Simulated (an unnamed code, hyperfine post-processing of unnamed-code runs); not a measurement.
# 7Li NMR of paramagnetic Li2TiFeO4, part 2 of 2

Wanted: contact shifts and dipolar anisotropies of 7Li, 17O and 47Ti in paramagnetic Li2TiFeO4 at 298 K.

DFT, PBEsol+U, plane-wave PAW, default files, collinear spin, scalar-relativistic.

So far. Step 2 (All moments parallel): Spin density in the bc plane at fractional x = 0.000, with atoms of Fe and Li within 0.2 Å of it.

## Step 3: One ion reversed at a time

Above the ordering point the moments are not free: their couplings set the Weiss constant, which scales every shift. Reversing one ion measures these couplings, and shows at once how much of each shift that ion sends.

File input.yaml:

```yaml
crystal:
  lattice:
    - [5.2655412832, 0.0, 0.0]
    - [0.0071828021, 5.9787200512, 0.0]
    - [1.7954811512, 2.9854279962, 4.8935474823]
  atoms:
    - { symbol: Fe, position: [0.0, 0.0, 0.5], spin: -3.4 }
    - { symbol: Fe, position: [0.0, 0.5, 0.5], spin: 3.4 }
    - { symbol: Ti, position: [0.5277970425, 0.2561868923, 0.4876309992] }
    - { symbol: Ti, position: [0.4722029575, 0.7438131077, 0.5123690008] }
    - { symbol: O, position: [0.720817766, 0.6091202684, 0.2678574742] }
    - { symbol: O, position: [0.7209860183, 0.1225230244, 0.2678415451] }
    - { symbol: O, position: [0.279182234, 0.3908797316, 0.7321425258] }
    - { symbol: O, position: [0.2790139817, 0.8774769756, 0.7321584549] }
    - { symbol: O, position: [0.2815682371, 0.8679079252, 0.2642976602] }
    - { symbol: O, position: [0.2523119981, 0.352865578, 0.2940029971] }
    - { symbol: O, position: [0.7184317629, 0.1320920748, 0.7357023398] }
    - { symbol: O, position: [0.7476880019, 0.647134422, 0.7059970029] }
    - { symbol: Li, position: [0.5001354116, 0.7534110026, 2.98297e-05] }
    - { symbol: Li, position: [0.4998645884, 0.2465889974, 0.9999701703] }
    - { symbol: Li, position: [0.0, 0.0, 0.0] }
    - { symbol: Li, position: [0.0, 0.5, 0.0] }
magnetization:
  spin_polarized: true
kpoints:
  mp_grid: { grid: [5, 5, 5] }
scf:
  lower_state_search: "off"
  occupations: { method: fermi_dirac, width: 0.02 }
hamiltonian:
  xc: pbesol
  hubbard: [{ species: Fe, l: d, u_eff: 4 }]
output:
  efg:
    contact_densities: true
    quadrupole_moments_barn: { Ti: 0.302, O: -0.02558, Li: -0.0401 }
  forces: false
```

Run with:

```bash
$ dft run input.yaml --threads 4 --pin off --max-ram 8192MiB --backend cpu --events-out ev --progress --plain --runs-dir out
```

Log:

```text
[a pick of lines, long numbers rounded; other set-up, energy and force rows are left out]
[...]
atom   1  Fe V_zz =   +13.407143   η = 0.3910   by run symmetry: allowed
[...]
atom   2  Fe V_zz =   +13.276856   η = 0.3969   by run symmetry: allowed
[...]
atom   3  Ti V_zz =    -4.199546   η = 0.5878   by run symmetry: allowed   C_q = -30.6665 MHz
[...]
atom   4  Ti V_zz =    -4.199546   η = 0.5878   by run symmetry: allowed   C_q = -30.6665 MHz
[...]
atom   5  O  V_zz =    +1.413751   η = 0.7700   by run symmetry: allowed   C_q = -0.8744 MHz
[...]
atom   6  O  V_zz =    +1.432710   η = 0.7461   by run symmetry: allowed   C_q = -0.8862 MHz
[...]
atom   7  O  V_zz =    +1.413751   η = 0.7700   by run symmetry: allowed   C_q = -0.8744 MHz
[...]
atom   8  O  V_zz =    +1.432710   η = 0.7461   by run symmetry: allowed   C_q = -0.8862 MHz
[...]
atom   9  O  V_zz =    -2.482450   η = 0.3436   by run symmetry: allowed   C_q = +1.5354 MHz
[...]
atom  10  O  V_zz =    -0.517933   η = 0.1461   by run symmetry: allowed   C_q = +0.3204 MHz
[...]
atom  11  O  V_zz =    -2.482450   η = 0.3436   by run symmetry: allowed   C_q = +1.5354 MHz
[...]
atom  12  O  V_zz =    -0.517933   η = 0.1461   by run symmetry: allowed   C_q = +0.3204 MHz
[...]
atom  13  Li V_zz =    +0.021122   η = 0.9223   by run symmetry: allowed   C_q = -0.0205 MHz
[...]
atom  14  Li V_zz =    +0.021122   η = 0.9223   by run symmetry: allowed   C_q = -0.0205 MHz
[...]
atom  15  Li V_zz =    +0.021306   η = 0.6963   by run symmetry: allowed   C_q = -0.0207 MHz
[...]
atom  16  Li V_zz =    +0.044787   η = 0.2557   by run symmetry: allowed   C_q = -0.0434 MHz
[...]
Occupation matrices written to <dir>
```

The job ended after 42 s (4 threads of Arm Neoverse V2, shared host; peak memory 1.6 GiB).

The parallel state has -19156.6699 eV at zero smearing. Each flip reverses one ion with all its periodic images. It gives an energy and, by half the change of the contact field, the share of that set of ions in each shift at 298 K (ppm; atoms of one site can get unlike shares):

```tsv
atom reversed	energy (eV)	change (meV)	Li(1)	Li(2)	Li(3)	O(1)	O(2)	O(3)	Ti
Fe1	-19156.6925	-22.6	525	-75	-80	389 / 13200	12800	11700	894
Fe2	-19156.6925	-22.6	524	-76	-79	385 / 13200	12800	11600	867
```

In mean-field theory Θ = ΔE (S + 1) / (6 S k_B), as a plain mean over the flips, not weighted by how often each ion occurs: Θ = -66 K. Couplings between an ion and its own images are missing, but in this cell they lie beyond the nearest magnetic neighbours. Θ = 0 is used for the shifts.

## Step 4: The ladder of functionals

Spin transfer to the ligands hangs on how far the functional delocalises the open shell, so other levels show how much the fields depend on it.

Contact fields (T) with all moments parallel; times on 4 threads of Arm Neoverse V2, shared host. Each level takes the cutoff that its files ask for.

```tsv
level	moment (μB)	time	Li(1)	Li(2)	Li(3)	O(1)	O(2)	O(3)
PBEsol +U Fe 4 eV	8.00	46 s	0.233	-0.0336	-0.0353	3.01	5.69	5.16
PBEsol (gap closed)	8.00	44 s	0.289	-0.0732	-0.0524	3.40	6.43	5.97
r2SCAN	8.00	80 s	0.255	-0.0591	-0.0719	3.60	6.98	7.49
```

## Step 5: Scaling to the paramagnet

The shift is δ = B · g μB (S + 1) / (3 k_B (T − Θ)) with g = 2; at 298 K and Θ = 0 K one tesla gives 4508 ppm. The anisotropy is a sum over point dipoles on the Fe ions, scaled alike; on atoms bound to Fe, spin in their own p shell adds an anisotropy that this leaves out.

```tsv
site	nucleus	δ_iso (ppm)	with the calculated Θ	reduced anisotropy (ppm)	asymmetry
Li(1)	7Li	1050	860	2090	0.05
Li(2)	7Li	-152	-124	2600	0.63
Li(3)	7Li	-159	-130	2600	0.63
O(1)	17O	13600	11100	2960	0.02
O(2)	17O	25700	21000	-3110	0.16
O(3)	17O	23300	19100	-3770	0.23
Ti	47Ti	1760	1440	2540	0.62
```

The reduced anisotropy is δ_zz − δ_iso, with zz the principal value farthest from δ_iso. The Weiss constant adds its own doubt: exchange couplings from semilocal functionals with a U can miss even their sign, and a Θ lower by 100 K would lower every shift by 25 %.

7Li MAS at 2.35 T (38.9 MHz), 30 kHz, 298 K; contact and dipolar shift alone, no orbital or quadrupolar part; lines under 1.5 % of the strongest are left out. Lines of the NMR spectrum (strongest = 100):

```tsv
position (ppm)	label	intensity
-2473.4	Li(3) -3	4.5
-2465.8	Li(2) -3	4.5
-1701.9	Li(3) -2	15
-1694.4	Li(2) -2	15
-1265.1	Li(1) -3	1.8
-930.5	Li(3) -1	43
-922.9	Li(2) -1	43
-493.6	Li(1) -2	13
-159.0	Li(3) centre	29
-151.5	Li(2) centre	29
277.8	Li(1) -1	93
612.4	Li(3) +1	23
619.9	Li(2) +1	23
1049.2	Li(1) centre	100
1383.8	Li(3) +2	18
1391.4	Li(2) +2	18
1820.7	Li(1) +1	38
2155.3	Li(3) +3	7.2
2162.8	Li(2) +3	7.2
2592.1	Li(1) +2	31
2926.7	Li(3) +4	1.9
2934.2	Li(2) +4	1.9
3363.5	Li(1) +3	6.3
4135.0	Li(1) +4	1.6
```

## Step 6: Summary of results

```json
{
  "spin of Fe": "2.00",
  "Weiss constant, mean field (rough, not used)": "-66 K",
  "7Li contact shift at 298 K, Θ = 0 K": "1050, -152, -159 ppm",
  "17O contact shift at 298 K, Θ = 0 K": "13600, 25700, 23300 ppm",
  "47Ti contact shift at 298 K, Θ = 0 K": "1760 ppm"
}
```

What this shows: At 298 K the Fe moments shift 7Li on Li(1) by 1050 ppm, 7Li on Li(2) by -152 ppm, 7Li on Li(3) by -159 ppm, 17O on O(1) by 13600 ppm, 17O on O(2) by 25700 ppm and 17O on O(3) by 23300 ppm, scaled with a pure Curie law. No measured Weiss constant is at hand, and the one from single flips is too rough to scale with, so the shifts are given for a pure Curie law; each 30 K of Θ would move them by about 10 %. The calculated Θ of -66 K would multiply them by 0.82. Over the levels shown that keep the moment and carry no mark, the field at Li(1) runs from 0.233 T (PBEsol +U Fe 4 eV) to 0.255 T (r2SCAN). 2 further runs of this session (trial settings, or flips that did not finish) are not shown. The shift of Li(2) and Li(3) is negative: the spin density at the nucleus is opposite to the Fe moments, the mark of spin polarisation outweighing delocalisation. All this holds only well above the ordering temperature and the strongest exchange, neither of which is computed. The orbital (chemical) shift and the pseudocontact shift from g anisotropy are not included. The moment is taken as spin only; Fe in this state can carry an orbital part, which raises the real effective moment. For anions bound to the magnetic ion the point-dipole anisotropy lacks the spin in their own p orbitals, and their lines are broad and relax fast. The dipole sum is for a spherical crystallite; bulk susceptibility, which broadens real lines, and quadrupolar couplings are left out.

[Logs are printed without paths, hosts, clocks, repeated set-up lines and the standing remarks that a program may print on its own settings, such as how far it seeks lower states.]

[Hosts, paths, dates, database ids (printed as entryN), source tags and the programs' standing remarks are cut or masked in the printed files.]
